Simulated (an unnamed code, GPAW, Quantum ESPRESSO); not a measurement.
# HfB2: valence-band photoemission, part 2 of 3

What would valence photoemission of HfB2 look like, and what sets its shape?

unnamed code, Quantum ESPRESSO 7.5 and GPAW 26.7.0; DFT, PBE, plane-wave PAW, default files, scalar-relativistic (the session's first sound run).

So far. Step 2 (Self-consistent run, DOS and bands): The DOS rests on a finite mesh, so a small value at the Fermi level is uncertain. At the Fermi level the DOS is 0.26 states/eV a cell, and on the broadened curves Hf 5d holds 71 % of the total there.

## 4. With PBEsol

This step: DFT, PBEsol, plane-wave PAW, default files, scalar-relativistic (unnamed code).

The run is repeated with PBEsol on the same cell, to see how much the levels hang on the functional.

input.yaml

```yaml
crystal:
  lattice:
    - [3.14, 0.0, 0.0]
    - [-1.57, 2.7193197679, 0.0]
    - [0.0, 0.0, 3.48]
  atoms:
    - { symbol: Hf, position: [0.0, 0.0, 0.0] }
    - { symbol: B, position: [0.6666666667, 0.3333333333, 0.5] }
    - { symbol: B, position: [0.3333333333, 0.6666666667, 0.5] }
kpoints:
  mp_grid: { grid: [12, 12, 10] }
  band_path:
    path:
      - [[0.0, 0.0, 0.0], [0.5, 0.0, 0.0], [0.333333, 0.333333, 0.0], [0.0, 0.0, 0.0], [0.0, 0.0, 0.5], [0.5, 0.0, 0.5], [0.333333, 0.333333, 0.5], [0.0, 0.0, 0.5]]
      - [[0.5, 0.0, 0.5], [0.5, 0.0, 0.0]]
      - [[0.333333, 0.333333, 0.5], [0.333333, 0.333333, 0.0]]
    npoints: 10
scf:
  occupations: { method: fermi_dirac, width: 0.05 }
  n_extra_bands: 10
hamiltonian:
  xc: pbesol
  pseudopotentials: { kind: paw }
output:
  forces: true
  stress: true
  dos:
    projected: true
    de: 0.05
    e_range: [-30, 12]
    nscf_kmesh: { grid: [24, 24, 18] }
  fatbands: true
```

The run is started by

```sh
> dft run input.yaml --threads 4 --pin off --max-ram 8192MiB --backend cpu --events-out ev --progress --plain --runs-dir out
```

Wall time 4.4 s (4 threads of AMD EPYC 7B13 (Zen 3), shared host); peak memory 0.54 GiB.

Numbers from this step:

* free energy: -15906.6003 eV
* energy at zero smearing: -15906.5990 eV
* smearing term TS: 0.002693 eV
* Fermi energy: 20.51 eV
* pressure: -4.357 GPa
* share of occupied states in no projected shell: 0.0011 of the occupied states in the window
* DOS at the Fermi level: 0.2619 states/eV/cell

Electronic bands along the path, in eV, zero at the Fermi level; # counts the bands kept:

| point | #9 | #10 | #11 | #12 | #13 | #14 | #15 | #16 |
| --- | --- | --- | --- | --- | --- | --- | --- | --- |
| Γ | -3.10 | -2.95 | -2.95 | -2.76 | 3.91 | 3.91 | 4.58 | 4.58 |
| halfway | -5.59 | -3.60 | -3.10 | -2.35 | 2.04 | 3.21 | 3.71 | 3.86 |
| M | -8.98 | -4.19 | -3.42 | -2.96 | 2.14 | 2.62 | 5.50 | 5.63 |
| halfway | -8.80 | -5.60 | -3.80 | -0.81 | -0.61 | 3.33 | 4.87 | 6.05 |
| K | -8.25 | -7.81 | -2.64 | -2.64 | 1.67 | 1.67 | 3.36 | 9.34 |
| halfway | -5.81 | -4.26 | -3.67 | -1.40 | 1.51 | 1.54 | 4.32 | 6.07 |
| Γ | -3.10 | -2.95 | -2.95 | -2.76 | 3.91 | 3.91 | 4.58 | 4.58 |
| halfway | -6.18 | -2.33 | -2.33 | 0.07 | 1.30 | 1.30 | 2.87 | 2.87 |
| A | -8.43 | -1.17 | -1.17 | 0.22 | 0.22 | 0.90 | 0.90 | 2.13 |
| halfway | -6.67 | -5.08 | -3.88 | -1.79 | 2.71 | 2.76 | 3.10 | 4.39 |
| L | -7.47 | -5.02 | -4.78 | -2.70 | 4.00 | 4.04 | 6.16 | 7.12 |
| halfway | -7.97 | -5.32 | -4.13 | -2.90 | 4.23 | 5.34 | 6.43 | 6.64 |
| H | -9.12 | -5.54 | -3.21 | -3.21 | 4.33 | 5.32 | 6.86 | 6.86 |
| halfway | -6.13 | -5.63 | -4.41 | -2.20 | 2.90 | 3.81 | 3.81 | 4.51 |
| A | -8.43 | -1.17 | -1.17 | 0.22 | 0.22 | 0.90 | 0.90 | 2.13 |
| jump to L | -7.47 | -5.02 | -4.78 | -2.70 | 4.00 | 4.04 | 6.16 | 7.12 |
| halfway | -8.89 | -4.34 | -3.36 | -3.35 | 1.35 | 4.60 | 5.87 | 6.71 |
| M | -8.98 | -4.19 | -3.42 | -2.96 | 2.14 | 2.62 | 5.50 | 5.63 |
| jump to H | -9.12 | -5.54 | -3.21 | -3.21 | 4.33 | 5.32 | 6.86 | 6.86 |
| halfway | -8.70 | -6.80 | -3.04 | -3.04 | 3.83 | 3.83 | 4.01 | 7.08 |
| K | -8.25 | -7.81 | -2.64 | -2.64 | 1.67 | 1.67 | 3.36 | 9.34 |

Of the projections kept (Hf s, Hf d, Hf f, B s, B p, not projected), the largest for each band there; the rest of the weight can lie on other orbitals:

| point | #9 | #10 | #11 | #12 | #13 | #14 | #15 | #16 |
| --- | --- | --- | --- | --- | --- | --- | --- | --- |
| Γ | Hf d 0.86 | B p 0.64 | B p 0.64 | B p 0.95 | Hf d 0.99 | Hf d 0.99 | Hf d 0.64 | Hf d 0.64 |
| M | B s 0.58 | Hf d 0.52 | B p 0.97 | Hf d 0.87 | B p 0.94 | Hf d 0.98 | Hf d 0.62 | Hf d 0.91 |
| K | B p 0.41 | B p 0.73 | Hf d 0.53 | Hf d 0.53 | Hf d 0.75 | Hf d 0.75 | Hf d 0.79 | B p 0.52 |
| Γ | Hf d 0.86 | B p 0.64 | B p 0.64 | B p 0.95 | Hf d 0.99 | Hf d 0.99 | Hf d 0.64 | Hf d 0.64 |
| A | B p 0.60 | B p 0.99 | B p 0.99 | Hf d 0.69 | Hf d 0.69 | Hf d 0.99 | Hf d 0.99 | Hf d 0.84 |
| L | B p 0.69 | B p 0.72 | Hf d 0.61 | B p 0.92 | B s 0.63 | Hf d 0.79 | Hf d 1.00 | Hf d 0.55 |

The DOS has structure finer than the step of the table below, so its rows give means over 1 eV, whole bins alone (the curve runs from -15.2 to 12.0 eV). Peaks (eV: height): total -11.7: 115; Hf 4f -11.7: 114; B 2p -3.7: 1.77, -2.9: 1.08, 7.3: 0.605, 11.0: 0.638; Hf 5d -3.7: 0.854, -2.9: 0.688, 4.4: 1.13, 6.5: 0.880; B 2s -11.8: 0.391, -11.2: 0.328, 6.5: 0.314, 7.6: 0.398.

* holds the states left over by the projection beside any projected weight of its own. Table of DOS by E, zero at the Fermi level; means over each step; values in states/eV/cell:

| E (eV) | total | Hf 4f | B 2p | Hf 5d | B 2s | Hf 6s | Hf 6p* |
| --- | --- | --- | --- | --- | --- | --- | --- |
| -14 | 0.0150 | 0 | 4.8e-4 | 2.9e-4 | 0.00724 | 0.00687 | 6.8e-5 |
| -13 | 0.171 | 0.00146 | 0.0216 | 0.00555 | 0.0815 | 0.0572 | 0.00316 |
| -12 | 14.3 | 13.9 | 0.104 | 0.0378 | 0.187 | 0.0627 | 0.0147 |
| -11 | 0.699 | 0.0581 | 0.169 | 0.116 | 0.286 | 0.0434 | 0.0268 |
| -10 | 0.682 | 0.0132 | 0.217 | 0.179 | 0.237 | 0.0211 | 0.0152 |
| -9 | 0.312 | 0.00485 | 0.130 | 0.0592 | 0.102 | 0.00734 | 0.00865 |
| -8 | 0.657 | 0.00694 | 0.329 | 0.125 | 0.162 | 0.0184 | 0.0159 |
| -7 | 0.641 | 0.00441 | 0.361 | 0.125 | 0.107 | 0.0306 | 0.0127 |
| -6 | 0.788 | 0.00337 | 0.504 | 0.156 | 0.0700 | 0.0387 | 0.0161 |
| -5 | 1.13 | 0.00371 | 0.763 | 0.252 | 0.0593 | 0.0347 | 0.0213 |
| -4 | 1.84 | 0.00437 | 1.19 | 0.531 | 0.0378 | 0.0343 | 0.0422 |
| -3 | 1.44 | 0.00277 | 0.836 | 0.547 | 0.0136 | 0.00567 | 0.0350 |
| -2 | 0.844 | 0.00202 | 0.280 | 0.538 | 0.00426 | 0.00995 | 0.00919 |
| -1 | 0.397 | 9.7e-4 | 0.104 | 0.282 | 0.00126 | 0.00453 | 0.00435 |
| 0 | 0.262 | 5.6e-4 | 0.0699 | 0.185 | 6.5e-4 | 0.00186 | 0.00401 |
| 1 | 0.717 | 0.00144 | 0.218 | 0.462 | 0.0141 | 0.00520 | 0.0164 |
| 2 | 1.08 | 0.00185 | 0.306 | 0.668 | 0.0589 | 0.0150 | 0.0334 |
| 3 | 1.17 | 0.00119 | 0.249 | 0.802 | 0.0595 | 0.0195 | 0.0413 |
| 4 | 1.52 | 0.00115 | 0.313 | 0.991 | 0.104 | 0.0462 | 0.0625 |
| 5 | 1.71 | 0.00101 | 0.317 | 1.03 | 0.192 | 0.0829 | 0.0842 |
| 6 | 1.68 | 9.3e-4 | 0.413 | 0.827 | 0.239 | 0.113 | 0.0870 |
| 7 | 1.82 | 8.9e-4 | 0.553 | 0.660 | 0.307 | 0.176 | 0.124 |
| 8 | 1.56 | 6.3e-4 | 0.526 | 0.387 | 0.339 | 0.156 | 0.146 |
| 9 | 1.32 | 4.8e-4 | 0.497 | 0.289 | 0.251 | 0.112 | 0.167 |
| 10 | 1.28 | 3.9e-4 | 0.455 | 0.188 | 0.235 | 0.145 | 0.253 |
| 11 | 1.44 | 3.5e-4 | 0.509 | 0.173 | 0.209 | 0.191 | 0.360 |

This run's widths, added to any smearing of the DOS itself: Gaussian 0.45 eV, Lorentzian 0.2 eV plus 0.05 an eV of depth. The intensity by binding energy, zero at the Fermi level; values in % of the maximum within 13 eV:

| binding energy (eV) | 21.2 eV | 150 eV | 1486.7 eV | 5950 eV | 8047.8 eV |
| --- | --- | --- | --- | --- | --- |
| -1 | 1.79 | 0.119 | 0.131 | 0.205 | 0.242 |
| 0 | 10.8 | 0.156 | 0.254 | 0.753 | 1.00 |
| 1 | 37.0 | 0.232 | 0.574 | 2.30 | 3.16 |
| 2 | 68.7 | 0.337 | 0.930 | 4.00 | 5.53 |
| 3 | 89.6 | 0.479 | 1.02 | 4.25 | 5.87 |
| 4 | 91.6 | 0.602 | 1.04 | 4.04 | 5.58 |
| 5 | 54.2 | 0.632 | 0.815 | 2.45 | 3.32 |
| 6 | 36.1 | 0.749 | 0.842 | 1.94 | 2.55 |
| 7 | 28.8 | 1.03 | 1.07 | 1.98 | 2.48 |
| 8 | 25.8 | 1.56 | 1.58 | 2.38 | 2.82 |
| 9 | 16.4 | 2.64 | 2.65 | 3.21 | 3.51 |
| 10 | 23.3 | 6.36 | 6.39 | 7.33 | 7.84 |
| 11 | - | 30.3 | 30.3 | 31.0 | 31.4 |
| 12 | - | 80.3 | 80.3 | 80.3 | 80.3 |
| 13 | - | 11.3 | 11.3 | 11.5 | 11.6 |
| 14 | - | 3.59 | 3.58 | 3.66 | 3.72 |
| 15 | - | 1.73 | 1.73 | 1.76 | 1.78 |

Spectra as before, but with a recipe of its own (widths, and in some runs the light), which changes peak heights and what is resolved: Gaussian 0.45 eV, Lorentzian 0.2 eV plus 0.05 times the binding energy, unpolarised light, analyser at 45°, Fermi edge at 300 K; some photon energies differ too.

The two runs compared:

| quantity | this run | base run | difference |
| --- | --- | --- | --- |
| DOS at the Fermi level (states/eV/cell) | 0.2619 | 0.2638 | -0.00190 |

## 5. With LDA

This step: DFT, LDA, plane-wave PAW, default files, scalar-relativistic (unnamed code).

The run is repeated with LDA on the same cell, to see how much the levels hang on the functional.

Edit input.yaml of step 4 so:

```diff
@@ -21,3 +21,3 @@
 hamiltonian:
-  xc: pbesol
+  xc: lda
   pseudopotentials: { kind: paw }
```

Elapsed: 4.3 s, on 4 threads; peak memory 0.53 GiB.

This step gave:

```
free energy             : -15779.6599 eV
energy at zero smearing : -15779.6585 eV
smearing term TS        : 0.002681 eV
Fermi energy            : 20.31 eV
pressure                : -10.18 GPa
DOS at the Fermi level  : 0.263 states/eV/cell
```

Electronic bands along the path, in eV, zero at the Fermi level; # counts the bands kept:

| point | #9 | #10 | #11 | #12 | #13 | #14 | #15 | #16 |
| --- | --- | --- | --- | --- | --- | --- | --- | --- |
| Γ | -3.07 | -2.95 | -2.95 | -2.72 | 3.86 | 3.86 | 4.51 | 4.51 |
| halfway | -5.53 | -3.57 | -3.08 | -2.32 | 2.06 | 3.17 | 3.70 | 3.82 |
| M | -8.85 | -4.17 | -3.40 | -2.93 | 2.15 | 2.59 | 5.47 | 5.56 |
| halfway | -8.67 | -5.55 | -3.78 | -0.80 | -0.60 | 3.32 | 4.83 | 6.02 |
| K | -8.14 | -7.75 | -2.63 | -2.63 | 1.67 | 1.67 | 3.33 | 9.24 |
| halfway | -5.74 | -4.21 | -3.64 | -1.38 | 1.50 | 1.53 | 4.32 | 6.05 |
| Γ | -3.07 | -2.95 | -2.95 | -2.72 | 3.86 | 3.86 | 4.51 | 4.51 |
| halfway | -6.11 | -2.33 | -2.33 | 0.07 | 1.29 | 1.29 | 2.83 | 2.83 |
| A | -8.37 | -1.18 | -1.18 | 0.22 | 0.22 | 0.88 | 0.88 | 2.08 |
| halfway | -6.61 | -5.03 | -3.86 | -1.77 | 2.73 | 2.75 | 3.05 | 4.35 |
| L | -7.38 | -5.00 | -4.75 | -2.63 | 3.99 | 4.12 | 6.08 | 7.08 |
| halfway | -7.88 | -5.28 | -4.09 | -2.84 | 4.17 | 5.41 | 6.36 | 6.64 |
| H | -9.02 | -5.48 | -3.16 | -3.16 | 4.30 | 5.30 | 6.83 | 6.83 |
| halfway | -6.07 | -5.57 | -4.38 | -2.17 | 2.86 | 3.77 | 3.83 | 4.50 |
| A | -8.37 | -1.18 | -1.18 | 0.22 | 0.22 | 0.88 | 0.88 | 2.08 |
| jump to L | -7.38 | -5.00 | -4.75 | -2.63 | 3.99 | 4.12 | 6.08 | 7.08 |
| halfway | -8.80 | -4.32 | -3.33 | -3.31 | 1.39 | 4.57 | 5.80 | 6.74 |
| M | -8.85 | -4.17 | -3.40 | -2.93 | 2.15 | 2.59 | 5.47 | 5.56 |
| jump to H | -9.02 | -5.48 | -3.16 | -3.16 | 4.30 | 5.30 | 6.83 | 6.83 |
| halfway | -8.60 | -6.74 | -3.00 | -3.00 | 3.80 | 3.80 | 3.96 | 7.09 |
| K | -8.14 | -7.75 | -2.63 | -2.63 | 1.67 | 1.67 | 3.33 | 9.24 |

Of the projections kept (Hf s, Hf d, Hf f, B s, B p, not projected), the largest for each band there; the rest of the weight can lie on other orbitals:

| point | #9 | #10 | #11 | #12 | #13 | #14 | #15 | #16 |
| --- | --- | --- | --- | --- | --- | --- | --- | --- |
| Γ | Hf d 0.86 | B p 0.64 | B p 0.64 | B p 0.95 | Hf d 1.00 | Hf d 1.00 | Hf d 0.64 | Hf d 0.64 |
| M | B s 0.58 | Hf d 0.52 | B p 0.97 | Hf d 0.87 | B p 0.95 | Hf d 0.98 | Hf d 0.64 | Hf d 0.92 |
| K | B p 0.41 | B p 0.73 | Hf d 0.53 | Hf d 0.53 | Hf d 0.75 | Hf d 0.75 | Hf d 0.79 | B p 0.52 |
| Γ | Hf d 0.86 | B p 0.64 | B p 0.64 | B p 0.95 | Hf d 1.00 | Hf d 1.00 | Hf d 0.64 | Hf d 0.64 |
| A | B p 0.61 | B p 0.99 | B p 0.99 | Hf d 0.69 | Hf d 0.69 | Hf d 0.99 | Hf d 0.99 | Hf d 0.84 |
| L | B p 0.70 | B p 0.72 | Hf d 0.61 | B p 0.92 | Hf d 0.80 | B s 0.63 | Hf d 1.00 | Hf d 0.55 |

The two runs compared:

| quantity | this run | base run | difference |
| --- | --- | --- | --- |
| DOS at the Fermi level (states/eV/cell) | 0.263 | 0.2638 | -8.0e-4 |

Of the bands kept, 2 cross the Fermi level on this path.

## 6. Quantum ESPRESSO: self-consistent run

This step: DFT, PBE, plane waves, ultrasoft GBRV pseudopotentials, scalar-relativistic (Quantum ESPRESSO 7.5).

The main run's cell is run in Quantum ESPRESSO, with other potentials, to see which digits hang on the program.

scf.in

```
&control
  calculation = 'scf'
  prefix = 'pes'
  outdir = './tmp'
  pseudo_dir = './pp'
  tprnfor = .true.
  tstress = .true.
/
&system
  ibrav = 0
  nat = 3
  ntyp = 2
  ecutwfc = 40.0
  ecutrho = 200.0
  occupations = 'smearing'
  nbnd = 19
  smearing = 'fd'
  degauss = 0.00367
/
&electrons
  conv_thr = 3e-09
  mixing_beta = 0.5
  electron_maxstep = 120
/
ATOMIC_SPECIES
Hf 178.4900 hf_pbe_v1.uspp.F.UPF
B 10.8100 b_pbe_v1.4.uspp.F.UPF
CELL_PARAMETERS angstrom
 3.140000000 0.000000000 0.000000000
 -1.570000000 2.719319768 0.000000000
 0.000000000 0.000000000 3.480000000
ATOMIC_POSITIONS crystal
Hf 0.000000000 0.000000000 0.000000000
B 0.666666667 0.333333333 0.500000000
B 0.333333333 0.666666667 0.500000000
K_POINTS automatic
12 12 10 0 0 0
```

The run is started by

```sh
> OMP_NUM_THREADS=1 mpirun -n 4 pw.x -nk 4 -in scf.in > scf.out
```

This step gave:

```
free energy  : -2339.8181 eV
Fermi energy : 16.77 eV
pressure     : 1.108 GPa
```

The run ends at a pressure of 1.11 GPa.

## 7. Quantum ESPRESSO: denser mesh

The levels for the density of states are solved on the fixed potential, without another SCF cycle.

nscf.in, as its differences from scf.in of step 6:

```diff
@@ -1,3 +1,3 @@
 &control
-  calculation = 'scf'
+  calculation = 'nscf'
   prefix = 'pes'
@@ -5,4 +5,3 @@
   pseudo_dir = './pp'
-  tprnfor = .true.
-  tstress = .true.
+  verbosity = 'high'
 /
@@ -23,2 +22,3 @@
   electron_maxstep = 120
+  diago_full_acc = .true.
 /
@@ -36,2 +36,2 @@
 K_POINTS automatic
-12 12 10 0 0 0
+18 18 16 0 0 0
```

The run is started by

```sh
> OMP_NUM_THREADS=1 mpirun -n 4 pw.x -nk 4 -in nscf.in > nscf.out
```

Numbers from this step:

```
Fermi energy : 16.69 eV
```

## 8. Projected DOS and spectra

projwfc.x splits the states by atom and shell, which the spectra need, since each shell has its own cross section.

projwfc.in

```
&projwfc
  prefix = 'pes'
  outdir = './tmp'
  filpdos = 'pes'
  ngauss = 0
  degauss = 0.00735
  DeltaE = 0.05
  Emin = -13.31
  Emax = 28.69
/
```

The run is started by

```sh
> OMP_NUM_THREADS=1 mpirun -n 4 projwfc.x -nk 4 -in projwfc.in > projwfc.out
```

This step gave:

```yaml
share_of_occupied_states_in_no_projected_shell: 0.0024 of the occupied states in the window
dos_at_the_fermi_level: 0.2597 states/eV/cell
```

## 9. Quantum ESPRESSO: bands

The bands are solved at chosen points on the fixed potential.

bands.in, as its differences from nscf.in of step 7:

```diff
@@ -1,3 +1,3 @@
 &control
-  calculation = 'nscf'
+  calculation = 'bands'
   prefix = 'pes'
@@ -35,3 +35,12 @@
 B 0.333333333 0.666666667 0.500000000
-K_POINTS automatic
-18 18 16 0 0 0
+K_POINTS crystal
+93
+ 0.00000000 0.00000000 0.00000000 1
+ 0.05000000 0.00000000 0.00000000 1
+ 0.10000000 0.00000000 0.00000000 1
+ 0.15000000 0.00000000 0.00000000 1
+ 0.20000000 0.00000000 0.00000000 1
+ 0.25000000 0.00000000 0.00000000 1
+ ! [... 85 more points ...]
+ 0.33333300 0.33333300 0.05000000 1
+ 0.33333300 0.33333300 0.00000000 1
```

The run is started by

```sh
> OMP_NUM_THREADS=1 mpirun -n 4 pw.x -nk 4 -in bands.in > bands.out
```

Electronic bands along the path, in eV, zero at the Fermi level; # counts the bands kept:

| point | #2 | #3 | #4 | #5 | #6 | #7 | #8 | #9 |
| --- | --- | --- | --- | --- | --- | --- | --- | --- |
| Γ | -3.14 | -3.05 | -3.05 | -2.93 | 3.90 | 3.90 | 4.52 | 4.52 |
| halfway | -5.73 | -3.73 | -3.24 | -2.40 | 1.94 | 3.19 | 3.58 | 3.80 |
| M | -9.20 | -4.28 | -3.59 | -3.01 | 1.95 | 2.60 | 5.44 | 5.60 |
| halfway | -9.01 | -5.74 | -3.89 | -0.90 | -0.72 | 3.24 | 4.82 | 5.97 |
| K | -8.44 | -7.90 | -2.74 | -2.74 | 1.58 | 1.58 | 3.31 | 9.26 |
| halfway | -5.95 | -4.39 | -3.79 | -1.46 | 1.43 | 1.44 | 4.26 | 6.02 |
| Γ | -3.14 | -3.05 | -3.05 | -2.93 | 3.90 | 3.90 | 4.52 | 4.52 |
| halfway | -6.29 | -2.45 | -2.45 | 0.01 | 1.25 | 1.25 | 2.81 | 2.81 |
| A | -8.51 | -1.35 | -1.35 | 0.18 | 0.18 | 0.87 | 0.87 | 2.10 |
| halfway | -6.76 | -5.24 | -3.99 | -1.88 | 2.59 | 2.71 | 3.08 | 4.31 |
| L | -7.66 | -5.12 | -4.85 | -2.83 | 3.85 | 4.04 | 6.13 | 7.07 |
| halfway | -8.14 | -5.43 | -4.21 | -3.02 | 4.23 | 5.21 | 6.39 | 6.59 |
| H | -9.29 | -5.65 | -3.31 | -3.31 | 4.33 | 5.27 | 6.80 | 6.80 |
| halfway | -6.22 | -5.79 | -4.53 | -2.29 | 2.86 | 3.73 | 3.79 | 4.41 |
| A | -8.51 | -1.35 | -1.35 | 0.18 | 0.18 | 0.87 | 0.87 | 2.10 |
| jump to L | -7.66 | -5.12 | -4.85 | -2.83 | 3.85 | 4.04 | 6.13 | 7.07 |
| halfway | -9.03 | -4.47 | -3.46 | -3.43 | 1.22 | 4.56 | 5.85 | 6.62 |
| M | -9.20 | -4.28 | -3.59 | -3.01 | 1.95 | 2.60 | 5.44 | 5.60 |
| jump to H | -9.29 | -5.65 | -3.31 | -3.31 | 4.33 | 5.27 | 6.80 | 6.80 |
| halfway | -8.88 | -6.90 | -3.13 | -3.13 | 3.75 | 3.75 | 3.97 | 7.03 |
| K | -8.44 | -7.90 | -2.74 | -2.74 | 1.58 | 1.58 | 3.31 | 9.26 |

Of the bands kept, 2 cross the Fermi level on this path.

(Continued in part 3 of 3.)

[Logs are printed without paths, hosts, clocks, repeated set-up lines and the standing remarks that a program may print on its own settings, such as how far it seeks lower states.]

[Hosts, paths, dates, database ids (printed as entryN), source tags and the programs' standing remarks are cut or masked in the printed files.]

[Maps of the electrostatic potential energy from the unnamed code leave out the sawtooth potential of an applied field or a dipole correction, so their vacuum need not be flat; work functions include it.]

[Peak lists hold at most the 14 tallest peaks of each spectrum; further lines can be left out.]
